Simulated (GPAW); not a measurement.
Consider BaS3 (P-42_1m).

```xyz
8
Lattice="6.9520 0.0000 0.0000 0.0000 6.9520 0.0000 0.0000 0.0000 4.2160" Properties=species:S:1:pos:R:3 pbc="T T T"
Ba    0.0000    0.0000    0.0000
Ba    3.4760    3.4760    0.0000
S     1.2366    4.7126    2.2126
S     2.2394    1.2366    2.0034
S     0.0000    3.4760    3.3243
S     3.4760    0.0000    0.8917
S     5.7153    2.2394    2.2126
S     4.7126    5.7153    2.0034
```

Absorber: atom 5, with 2 S at 2.07 Å (bent, 115°, site symmetry 2mm). Method: GPAW, LDA, full core hole (charged cell), 16-atom cell with 8.1 Å between holes, 4×4×4 k points, dipole transitions, Gaussian full width 0.9 eV up to 4 eV, rising linearly to 3.5 eV at 25 eV.

What does the S K edge look like?

Main maxima up to 24 eV above the zero (height): 0.8 eV (4.63), 4.2 eV (1.07), 9.4 eV (1.03) and 15.7 eV (0.92). A K edge sees empty p states on the absorber. The total-energy difference plus the lowest empty eigenvalue puts the zero at 2475.08 eV. One term is added: -16.82 eV, since the hole is spin-paired here and a spin-polarised one costs that much less in the free atom (computed apart). The photon energy is then 2458.26 eV. The functional and the charged cell's background leave an error in such absolute values: in the free atom LDA prices this hole 9.1 eV below PBE (computed apart), and PBE is itself good to a few eV.

The S K spectrum (energy from the lowest empty level; intensity scaled to a mean of 1 over the first 20 eV; polarised curves are means over the symmetry-equivalent atoms):

```tsv
E (eV)	isotropic	ε ⊥ c	ε ∥ c
-2.0	0.00	0.00	0.00
-1.5	0.00	0.00	0.00
-1.0	0.02	0.00	0.06
-0.5	0.46	0.04	1.31
0.0	2.27	0.51	5.80
0.5	4.07	3.18	5.85
1.0	4.43	5.85	1.60
1.5	1.92	2.62	0.53
2.0	0.63	0.64	0.61
2.5	0.60	0.70	0.39
3.0	0.52	0.64	0.28
3.5	0.61	0.69	0.44
4.0	1.01	1.14	0.74
4.5	1.02	1.09	0.87
5.0	0.76	0.78	0.72
5.5	0.53	0.56	0.48
6.0	0.45	0.48	0.39
6.5	0.48	0.48	0.48
7.0	0.55	0.50	0.66
7.5	0.64	0.54	0.84
8.0	0.74	0.62	0.98
8.5	0.88	0.77	1.08
9.0	1.00	0.92	1.16
9.5	1.03	0.96	1.16
10.0	0.94	0.88	1.06
10.5	0.83	0.79	0.90
11.0	0.76	0.75	0.76
11.5	0.73	0.77	0.67
12.0	0.74	0.80	0.61
12.5	0.76	0.85	0.60
13.0	0.79	0.88	0.61
13.5	0.82	0.90	0.65
14.0	0.84	0.91	0.71
14.5	0.87	0.91	0.78
15.0	0.90	0.92	0.86
15.5	0.92	0.92	0.91
16.0	0.91	0.90	0.93
16.5	0.88	0.87	0.92
17.0	0.85	0.82	0.90
17.5	0.82	0.79	0.88
18.0	0.80	0.77	0.86
18.5	0.79	0.76	0.85
19.0	0.79	0.77	0.84
19.5	0.79	0.78	0.81
20.0	0.80	0.80	0.80
20.5	0.81	0.82	0.79
21.0	0.83	0.85	0.79
21.5	0.85	0.87	0.81
22.0	0.86	0.88	0.83
22.5	0.87	0.88	0.84
23.0	0.86	0.86	0.84
23.5	0.83	0.83	0.83
24.0	0.80	0.80	0.81
24.5	0.77	0.76	0.78
25.0	0.74	0.73	0.75
25.5	0.72	0.72	0.73
26.0	0.72	0.71	0.73
26.5	0.73	0.72	0.74
27.0	0.74	0.74	0.75
27.5	0.76	0.76	0.77
28.0	0.78	0.78	0.79
28.5	0.79	0.79	0.79
29.0	0.80	0.80	0.79
29.5	0.79	0.80	0.78
30.0	0.78	0.78	0.77
30.5	0.76	0.76	0.74
```

The crystal has 2 inequivalent S sites and not all are shown here, while a measurement adds them all. The mesh is coarse (0.25 Å⁻¹ between points), so small maxima may be mesh ripples. The structure is a computed Materials Project entry and may be a hypothetical form.

Wall times of the underlying runs (GPAW, LDA, BaS3, cutoff 430 eV), all on 4 MPI ranks of Arm Neoverse V2, shared host:

| run | atoms | k-mesh | spectrum's k-mesh | empty bands | core hole | wall time |
| --- | --- | --- | --- | --- | --- | --- |
| SCF | 8 | 4×4×6 | – | – | – | 38 s |
| core-level spectrum | 16 | 3×3×3 | 4×4×4 | 244 | FCH | 15 min |

[Banner, clock and machine lines of the logs are left out without a mark of their own.]

[Logs are printed without paths, hosts, clocks, repeated set-up lines and the standing remarks that a program may print on its own settings, such as how far it seeks lower states.]

[Hosts, paths, dates, database ids (printed as entryN), source tags and the programs' standing remarks are cut or masked in the printed files.]

[Lists of maxima count a maximum above −3 eV only where it reaches 4 % of the highest in the window and stands out from its surroundings by 2 % of it (1.5 % where it reaches 55 %); shoulders and weaker maxima are passed over, and of the rest the first, up to two pre-edge ones and the few strongest are named.]
